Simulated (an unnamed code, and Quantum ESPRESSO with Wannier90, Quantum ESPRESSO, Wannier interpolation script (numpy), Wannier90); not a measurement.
**FeCo in the unnamed code and in Quantum ESPRESSO with Wannier90**

The same cell of FeCo goes through two programs. Which numbers are robust?

Calculated with the unnamed code, and Quantum ESPRESSO with Wannier90; PBE, plane waves, spinors with spin–orbit coupling; Wannier interpolation.

**1. Set-up**

The structure is cubic, space group Pm-3m (No. 221). Conventional cell: a = 2.857 Å, b = 2.857 Å, c = 2.857 Å, α = 90.00°, β = 90.00°, γ = 90.00°. Fe has 8 Co at 2.47 Å nearest. Nearest to Co lie 8 Fe at 2.47 Å. Farther neighbours are not listed.

The cell is taken from the Crystallography Open Database. 

**2. The state with spin–orbit coupling, the unnamed code**

Without spin–orbit coupling the anomalous Hall conductivity of a collinear magnet vanishes, so the run uses two-component states. It also sets the energy scale for the windows of the Wannier step. With the coupling on, the direction of the moments lowers the symmetry and decides which components may be finite. A path through the zone is solved too, as a test for the model.

Starting order: parallel moments, majority spin along (0.00, 0.00, 1.00).

Input file input.yaml:

```yaml
crystal:
  lattice:
    - [2.857, 0.0, 0.0]
    - [0.0, 2.857, 0.0]
    - [0.0, 0.0, 2.857]
  atoms:
    - { symbol: Fe, position: [0.5, 0.5, 0.5], spin: 2.8, spin_axis: [0.0, 0.0, 1.0] }
    - { symbol: Co, position: [0.0, 0.0, 0.0], spin: 1.8, spin_axis: [0.0, 0.0, 1.0] }
kpoints:
  mp_grid: { grid: [7, 7, 7] }
  band_path:
    path:
      - [0.0, 0.0, 0.0]
      - [0.0, 0.5, 0.0]
      - [0.5, 0.5, 0.0]
      - [0.0, 0.0, 0.0]
      - [0.5, 0.5, 0.5]
      - [0.0, 0.5, 0.0]
    npoints: 15
scf:
  occupations: { method: fermi_dirac, width: 0.05 }
  n_extra_bands: 21
  max_iter: 120
hamiltonian:
  xc: pbe
  pseudopotentials: { kind: nc_fr }
magnetization:
  noncollinear: true
  spin_orbit: true
basis:
  ecutwfc: 1040.0
output:
  write_bands: true
  eigenvalues: true
checkpoint:
  write: ck
```

On the command line:

```sh
$ dft run input.yaml --threads 4 --pin off --max-ram 8192MiB --backend cpu --events-out ev --progress --plain --runs-dir out
```

Numbers of over 12 decimals in the logs are rounded to 6 here.

Log:

```text
Warning: basis.ecutwfc = 1040 eV is below the records' recommended 1306.14654 eV, and the density's cutoff is lower with it unless basis.ecutrho_ratio is high enough to keep the records' density cutoff: compare with a run at a higher cutoff
scf.n_extra_bands = 21 over 33 filled bands (N_el = 33.0): the run solves 54 bands
Engine: dft, aarch64-unknown-linux-gnu
Pseudopotentials: kind: nc_fr
[...]
k-point 0: bands = [... 29 lower, 17.2870, 17.3094, 17.3535, 17.3902, 19.2340, 19.2350, 19.9299, 19.9685, ... 17 higher]
  k-point 1: bands = [... 29 lower, 17.2089, 17.2261, 17.2813, 17.3657, 19.0214, 19.3124, 19.5325, 19.6081, ... 17 higher]
  k-point 2: bands = [... 29 lower, 16.9269, 17.1886, 17.2546, 17.6443, 18.4173, 18.7717, 18.8447, 19.4824, ... 17 higher]
  k-point 39: bands = [... 29 lower, 16.3921, 16.4368, 16.4493, 19.0240, 19.0265, 19.9044, 19.9066, 22.7022, ... 17 higher]
[key lines of the parts left out:]
SCF converged after 15 iterations
Magnetization: |M| = 4.5521 μB,  M = (+0.0000, +0.0000, +4.5521) μB
Free energy (F): -7574.040079 eV
Fermi energy:    18.413934 eV
```

Elapsed: 48 s, on 4 threads of Arm Neoverse N1, shared host; peak memory 0.63 GiB; 3.1 min of CPU time.

Numbers from this step:

```
Fermi energy  : 18.41 eV
magnetization : 4.552 μB
```

The run ends ferromagnetic, in the typed pattern.

The cutoff lies under the one recommended for these potentials, to save time; total energies need not be converged at it.

**3. The Wannier set**

The dense sums are done on a tight-binding model made from this coarse mesh. The frozen window covers the Fermi energy, where the model has to be best; the outer window reaches high to give the trial orbitals states to project on.

Trial orbitals: Fe 4s, Fe 4p, Fe 3d, Co 4s, Co 4p and Co 3d (36 spinor functions). The windows are counted from the Fermi energy of the run before: outer to 48.0 eV above it, frozen to 3.0 eV.

input.yaml, the sections that differ from step 2:

```yaml
kpoints:
  mp_grid: { grid: [7, 7, 7] }
checkpoint:
  read: ck
  post_process_only: true
output:
  wannier:
    kmesh: [5, 5, 5]
    projections:
      - { species: Fe, l: s, shell: 4 }
      - { species: Fe, l: p, shell: 4 }
      - { species: Fe, l: d, shell: 3 }
      - { species: Co, l: s, shell: 4 }
      - { species: Co, l: p, shell: 4 }
      - { species: Co, l: d, shell: 3 }
    seedname: w
    disentanglement:
      window: [9.17, 66.41]
      frozen_window: [9.17, 21.41]
      conv_tol: 1.0e-07
      mix: 1.0
    minimise: true
    conv_tol: 1.0e-05
    max_iter: 1500
    write_tb: true
    ahc: { kmesh: [15, 15, 15], sigma_tolerance_s_per_cm: 50.0 }
# crystal, scf, hamiltonian, magnetization, basis: as in step 2
```

Log:

```text
[...]
Fe: the file doesn't list 4p, so it is added from the neutral free atom
Co: the file doesn't list 4p, so it is added from the neutral free atom
[...]
Crystal: 2 atoms, lattice volume = 23.320 Å³
Basis set: ecut = 1040 eV, 1791 PW (Γ)
Bands: 54, of which v1, the nominal top of the filled ones, is band 33 counted from 1 (32 counted from 0)
Symmetry: 8 space group operations + 8 with time reversal
[...]
k-point 2: bands = [... 29 lower, 16.9269, 17.1886, 17.2546, 17.6443, 18.4173, 18.7717, 18.8447, 19.4824, ... 17 higher]
  k-point 39: bands = [... 29 lower, 16.3921, 16.4368, 16.4493, 19.0240, 19.0265, 19.9044, 19.9066, 22.7022, ... 17 higher]
Wannier search: line search 1 of at most 1500: gauge-dependent spread (as the search counts it) 12.6180231 Å², largest recent change 5.2e0 Å² and fall left 2.8e-2 Å² against conv_tol 1.0e-5 Å², 0 stops escaped
[key lines of the parts left out:]
Magnetization: |M| = 4.5521 μB,  M = (-0.0000, -0.0000, +4.5521) μB
Free energy (F): -7574.040079 eV
Fermi energy:    18.413934 eV
```

Wall time 2.4 min (4 threads); peak memory 1.4 GiB; 9 min of CPU time.

This step gave:

```
gauge-invariant spread                         : 20.05 Å²
total spread                                   : 24.80 Å²
line searches of the spread                    : 30
subspace iterations                            : 45
mean miss of frozen states between mesh points : 0.004687 eV
```

The run warns that some states missed the solver's threshold; the test on the path below shows whether that reached the model.

**4. Interpolation on dense meshes**

The Berry curvature peaks sharply where spin–orbit coupling splits states near the Fermi energy, so the sum is repeated on finer meshes, and a temperature smooths the occupation step.

A script picks the subspace from the projections, lowers the spread by a short descent, and takes spin and orbital operators from the orthonormalised projections. Pairs of states closer than 0.02 eV are damped in the spin and orbital sums (the key broadening serves the optics alone). Meshes are rounded to multiples of the Wannier mesh, and the results are averaged over the point group, which imposes its zeros and equalities. The tops of the windows are set anew from the energies on the Wannier mesh. Vectors are given as (σ_yz, σ_zx, σ_xy). The axis is that of the majority spin, which the programs print as a positive magnetization (up less down electrons); the magnetic moment of electrons points against their spin, so papers that count along it give the other sign.

Input file berry.in:

```
seed = w
model = projections
fermi_energy = 18.41393
temperature = 300
threads = 4
electrons = 17
moments = 0.000 0.000 2.747  0.000 -0.000 1.787
meshes = 25 25 25  60 60 60  90 90 90
reduce_mesh = true
outer_window = 9.17 66.16
frozen_window = 9.17 21.41
subspace_iterations = 15
spread_steps = 150
start = atomic
broadening = 0.1
plane = -0.5 -0.5 -0.0  1 0 0  0 1 0
plane_points = 61
node_window = 0.2
node_mesh = 14
tight_binding_limit = true
bands_file = bands.tsv
path = 0 0 0  0 0.5 0  0.5 0.5 0  0 0 0  0.5 0.5 0.5  0 0.5 0
check_window = 1.5
```

On the command line:

```sh
$ python berry.py berry.in
```

Log:

```text
Wannier interpolation of Berry-phase quantities

 bands 88, functions 36, k-points 125 (5 5 5), neighbours 6
 states in the outer window: 64 to 71; frozen: 20 to 24
 subspace: Omega_I = 20.1129 A^2 after 15 iterations; least singular value of the projections 7.36e-02; spread descent 47 steps; share on the trial orbitals 0.9892
 total spread 32.7266 A^2
   n      centre (A)                     spread (A^2)
   1    1.4285    1.4285    1.4285     1.3127
   2    1.4285    1.4285    1.4285     1.3121
   3    1.4285    1.4285    1.4285     1.4903
   4    1.4285    1.4285    1.4285     1.5492
   5    1.4285    1.4285    1.4285     1.4904
   6    1.4285    1.4285    1.4285     1.5493
[...]
sums are averaged over 16 operations of the point group (8 with time reversal)
 Fermi level of the model for 17 electrons at 300 K: 18.4196 eV (+6 meV from the typed one)

 bands on the path within 1.5 eV of the Fermi level: miss against the run's own, r.m.s. 5.4 meV, largest 39 meV (1188 levels)
 model ready after 49 s

 anomalous Hall conductivity at the Fermi level (S/cm)
   mesh            T = 0: yz          zx          xy    |  T: yz          zx          xy       seconds   points summed
   25   25   25          0.0         0.0      -298.9  |         0.0         0.0      -288.7      26.5     15625
   60   60   60          0.0         0.0      -237.4  |         0.0         0.0      -262.9      40.2     24500
   90   90   90          0.0         0.0      -251.6  |         0.0         0.0      -269.1     116.0     68750
 mesh 25 25 25: spin Hall z:xy x:yz y:zx       6.6     620.4     610.9; orbital    2135.5    2055.3    2048.6; Nernst   0.000   0.000   0.343
 mesh 60 60 60: spin Hall z:xy x:yz y:zx      -7.4     498.6     606.3; orbital    2116.8    2084.5    2050.0; Nernst   0.000   0.000   0.518
 mesh 90 90 90: spin Hall z:xy x:yz y:zx      -6.3     531.7     635.7; orbital    2109.9    2074.5    2033.3; Nernst   0.000   0.000   0.499
 without the off-diagonal position elements, mesh 60 60 60, at T:         0.0         0.0      -258.9
 largest part removed by the averaging on the shifted mesh 25 25 25 (noise of model and mesh): ahc 3, shc 40, ohc 53

 at the Fermi level, T = 300 K: states below 17.000, density of states 1.274 /eV a cell
 anomalous Nernst conductivity yz zx xy (A/(m K)):     0.000     0.000     0.499
 plasma energies xx yy zz (eV):    6.327    6.327    6.257
 spin moment of the model (muB):    0.000    0.000    4.624
 orbital moment about the atoms (muB):   0.0000   0.0000   0.1406
 spin Hall conductivity ((hbar/e) S/cm); rows current, columns field
   x         0.0        0.0        0.0
             0.0        0.0      531.7
             0.0     -635.7        0.0
   y         0.0        0.0     -531.7
             0.0        0.0        0.0
           635.7        0.0        0.0
   z         0.0       -6.3        0.0
             6.3        0.0        0.0
             0.0        0.0        0.0
 orbital (atom-centred) Hall conductivity ((hbar/e) S/cm); rows current, columns field
   x         0.0        0.0        0.0
             0.0        0.0     2074.5
             0.0    -2033.3        0.0
   y         0.0        0.0    -2074.5
             0.0        0.0        0.0
          2033.3        0.0        0.0
   z         0.0     2109.9        0.0
         -2109.9        0.0        0.0
             0.0        0.0        0.0
[...]
curvature map on 61 x 61 points: largest |Omega| x y z (A^2)        0.0        0.0       19.6

 touching points of neighbouring bands within 0.2 eV: 5 found (11 s; the search isn't exhaustive)
    k (fractional)              lower band  E-EF (eV)  Chern number
   0.3807  -0.0111   0.0000       19      -0.039 line or unresolved
  -0.0111   0.3807   0.0000       19      -0.039 line or unresolved
   0.0000   0.0000   0.4431       20      -0.183 line or unresolved
  -0.0133   0.3697   0.0000       19       0.001 line or unresolved
   0.3697  -0.0133   0.0000       19       0.001 line or unresolved

 done after 283 s
```

Elapsed: 4.7 min, on 4 threads; peak memory 0.58 GiB; 16 min of CPU time.

The model follows the run's bands within 1.5 eV of the Fermi energy to 5.4 meV r.m.s. and 39 meV at worst, inside the 50 and 400 meV that were set as limits.

On the meshes from coarse to fine the Hall conductivity along the spin axis at 300 K reads -289, -263 and -269 S/cm. The last step changes it by about 2 %, so at the Fermi energy the sum has settled for this model.

On the meshes from coarse to fine the spin Hall component z:xy at 300 K reads 7, -7 and -6 (hbar/e) S/cm. The value is small, and the last step changes it by about 1.

T = 300 K, mesh [90, 90, 90]. The anomalous Hall conductivity, xy by shift of the Fermi energy, zero at the neutral filling:

shift of the Fermi energy (eV), anomalous Hall conductivity, xy (S/cm) and a bar from the least value:
```
    -1.50        767 ##############################
    -1.35       -115 ###########
    -1.20       -482 ###
    -1.05       -267 ########
    -0.95       -211 #########
    -0.80        -86 ############
    -0.65       -106 ###########
    -0.50       -110 ###########
    -0.35        -99 ###########
    -0.20       -220 #########
    -0.05       -232 ########
     0.00       -269 ########
     0.05       -293 #######
     0.20        -35 #############
     0.35       -435 ####
     0.50       -628 
     0.65       -120 ###########
     0.80        109 ################
     0.95        266 ###################
     1.05        785 ##############################
     1.20       -214 #########
     1.35        152 #################
     1.50         71 ###############
```

T = 300 K, mesh [90, 90, 90]. The spin Hall conductivity, z:xy by shift of the Fermi energy, zero at the neutral filling:

```tsv
shift of the Fermi energy (eV)	spin Hall conductivity, z:xy ((hbar/e) S/cm)
-1.50	220
-1.35	136
-1.20	124
-1.05	225
-0.95	196
-0.80	32.6
-0.65	26.5
-0.50	24
-0.35	29.8
-0.20	-18.1
-0.05	-11.7
0.00	-6.3
0.05	4.8
0.20	158
0.35	-16.9
0.50	18.6
0.65	253
0.80	476
0.95	391
1.05	158
1.20	72.3
1.35	163
1.50	240
```

**5. Self-consistent run, Quantum ESPRESSO**

The second program starts from the same cell and the same pattern of moments (typed as fractions of the valence charge, somewhat larger).

Starting order: parallel moments, majority spin along (0.00, 0.00, 1.00).

Input file scf.in:

```
&control
  calculation = 'scf', prefix = 'w', outdir = './tmp', pseudo_dir = './pseudo'
/
&system
  ibrav = 0, nat = 2, ntyp = 2
  ecutwfc = 82
  occupations = 'smearing', smearing = 'fd', degauss = 0.003675
  nbnd = 55
  noncolin = .true., lspinorb = .true.
  starting_magnetization(1) = 0.262, angle1(1) = 0.0000, angle2(1) = 0.0000
  starting_magnetization(2) = 0.159, angle1(2) = 0.0000, angle2(2) = 0.0000
/
&electrons
  conv_thr = 1e-09, mixing_beta = 0.4, mixing_mode = 'plain', electron_maxstep = 100
/
CELL_PARAMETERS angstrom
 2.85700000 0.00000000 0.00000000
 0.00000000 2.85700000 0.00000000
 0.00000000 0.00000000 2.85700000
ATOMIC_SPECIES
 Fe 1.0 Fe.upf
 Co 1.0 Co.upf
ATOMIC_POSITIONS crystal
 Fe 0.50000000 0.50000000 0.50000000
 Co 0.00000000 0.00000000 0.00000000
K_POINTS automatic
 7 7 7 0 0 0
```

On the command line:

```sh
$ OMP_NUM_THREADS=1 mpirun -n 4 pw.x -nk 4 -in scf.in > scf.out
```

Log:

```text
[excerpt: banner, timings and solver notes left out]
Program PWSCF v.7.5 starts
     bravais-lattice index     =            0
     lattice parameter (alat)  =       5.3989  a.u.
     unit-cell volume          =     157.3719 (a.u.)^3
     number of atoms/cell      =            2
     number of atomic types    =            2
     number of electrons       =        33.00
     number of Kohn-Sham states=           55
[...]
Called by *egterg:
     Called by h_psi:
     General routines
     Parallel routines
=------------------------------------------------------------------------------=
   JOB DONE.
=------------------------------------------------------------------------------=
=------------------------------------------------------------------------------=
   JOB DONE.
=------------------------------------------------------------------------------=
[key lines of the parts left out:]
total magnetization       =    -0.00    -0.00     4.55 Bohr mag/cell
!    total energy              =    -556.69030473 Ry
the Fermi energy is    18.4146 ev
convergence has been achieved in  12 iterations
```

This step gave:

```
Fermi energy           : 18.41 eV
magnetization          : 0, 0, 4.55 μB
absolute magnetization : 4.89 μB
```

The run ends ferromagnetic, in the typed pattern.

**6. States on the Wannier mesh**

This interface needs every point of a uniform mesh, without symmetry, and many empty states for the outer window.

Input file nscf.in:

```
&control
  calculation = 'nscf', prefix = 'w', outdir = './tmp', pseudo_dir = './pseudo', verbosity = 'low'
/
&system
  ibrav = 0, nat = 2, ntyp = 2
  ecutwfc = 82
  occupations = 'smearing', smearing = 'fd', degauss = 0.003675
  nbnd = 90
  noncolin = .true., lspinorb = .true.
  starting_magnetization(1) = 0.262, angle1(1) = 0.0000, angle2(1) = 0.0000
  starting_magnetization(2) = 0.159, angle1(2) = 0.0000, angle2(2) = 0.0000
  nosym = .true., noinv = .true.
/
&electrons
  conv_thr = 1e-09, mixing_beta = 0.4, mixing_mode = 'plain', electron_maxstep = 100, diago_full_acc = .true.
/
CELL_PARAMETERS angstrom
 2.85700000 0.00000000 0.00000000
 0.00000000 2.85700000 0.00000000
 0.00000000 0.00000000 2.85700000
ATOMIC_SPECIES
 Fe 1.0 Fe.upf
 Co 1.0 Co.upf
ATOMIC_POSITIONS crystal
 Fe 0.50000000 0.50000000 0.50000000
 Co 0.00000000 0.00000000 0.00000000
K_POINTS crystal
125
 0.0000000000 0.0000000000 0.0000000000 0.00800000
 0.0000000000 0.0000000000 0.2000000000 0.00800000
 0.0000000000 0.0000000000 0.4000000000 0.00800000
 ... (the rest of the uniform mesh)
```

On the command line:

```sh
$ OMP_NUM_THREADS=1 mpirun -n 4 pw.x -nk 4 -in nscf.in > nscf.out
```

Log:

```text
[excerpt: banner, timings and solver notes left out]
[banner, memory and clock lines left out]
     bravais-lattice index     =            0
     lattice parameter (alat)  =       5.3989  a.u.
     unit-cell volume          =     157.3719 (a.u.)^3
     number of atoms/cell      =            2
     number of atomic types    =            2
     number of electrons       =        33.00
     number of Kohn-Sham states=           90
     kinetic-energy cutoff     =      82.0000  Ry
     charge density cutoff     =     328.0000  Ry
[...]
new r_m :   0.3572 (alat units)  1.9287 (a.u.) for type    2
     The potential is recalculated from file :
     ./tmp/w.save/charge-density
     Starting wfcs are   40 randomized atomic wfcs +   50 random wfcs
     Band Structure Calculation
     End of band structure calculation
     Number of k-points >= 100: set verbosity='high' to print the bands.
     the Fermi energy is    18.4035 ev
     (compare with:    18.4146 eV, computed in scf)
     XML data file, pseudopotentials, collected wavefunctions
```

**7. Overlaps, projections and spin matrices**

Overlaps between neighbouring points give spreads and the position operator; the spin matrices serve the spin current.

Input file pw2wan.in:

```
&inputpp
  outdir = './tmp', prefix = 'w', seedname = 'w'
  write_mmn = .true., write_amn = .true., write_spn = .true., spn_formatted = .true.
/
```

On the command line:

```sh
$ OMP_NUM_THREADS=1 mpirun -n 4 pw2wannier90.x -in pw2wan.in > pw2wannier90.out
```

Log:

```text
[excerpt: banner, timings and solver notes left out]
[banner, memory and clock lines left out]
     Reading nscf_save data
     ./tmp/w.save/
     IMPORTANT: XC functional enforced from input :
     Exchange-correlation= PBE
                           (   1   4   3   4   0   0   0)
     Any further DFT definition will be discarded
     Please, verify this is what you really want
     Reading collected, re-writing distributed wavefunctions
      Spin CASE ( non-collinear )
  Wannier mode is: standalone
  -----------------
  *** Reading nnkp
  -----------------
[...]
0.500000    0.500000    0.500000  1  1  1    1.000000
[... cut ...]
  *** Compute  A projections
  Number of local k points =      125
  AMN calculated
  ---------------
  *** Compute  M
  ---------------
  Number of local k points =      125
  MMN calculated
  ------------------
  *** Compute  Spin
  ------------------
  Number of local k points =      125
  SPIN calculated
  *** Orbital terms are not computed
  *** SHC terms are not computed
  ----------------
  *** Write bands
  ----------------
  *** Plot info is not printed
  *** Parity info is not printed
  ------------
  *** Stop pp
  ------------
     Internal routines:
     Internal routines:
```

(Continued in part 2 of 2.)

[Logs and program files are shortened in this print: banners, set-up blocks, solver, clock and traceback lines can be left out without a mark of their own.]

[Logs are printed without paths, hosts, clocks, repeated set-up lines and the standing remarks that a program may print on its own settings, such as how far it seeks lower states.]

[Hosts, paths, dates, database ids (printed as entryN), source tags and the programs' standing remarks are cut or masked in the printed files.]

[Where a cell is said to come from a database of computed structures, the database is the Materials Project.]

[Lattice constants of own cells that a recipe calls measured were typed without a cited source.]
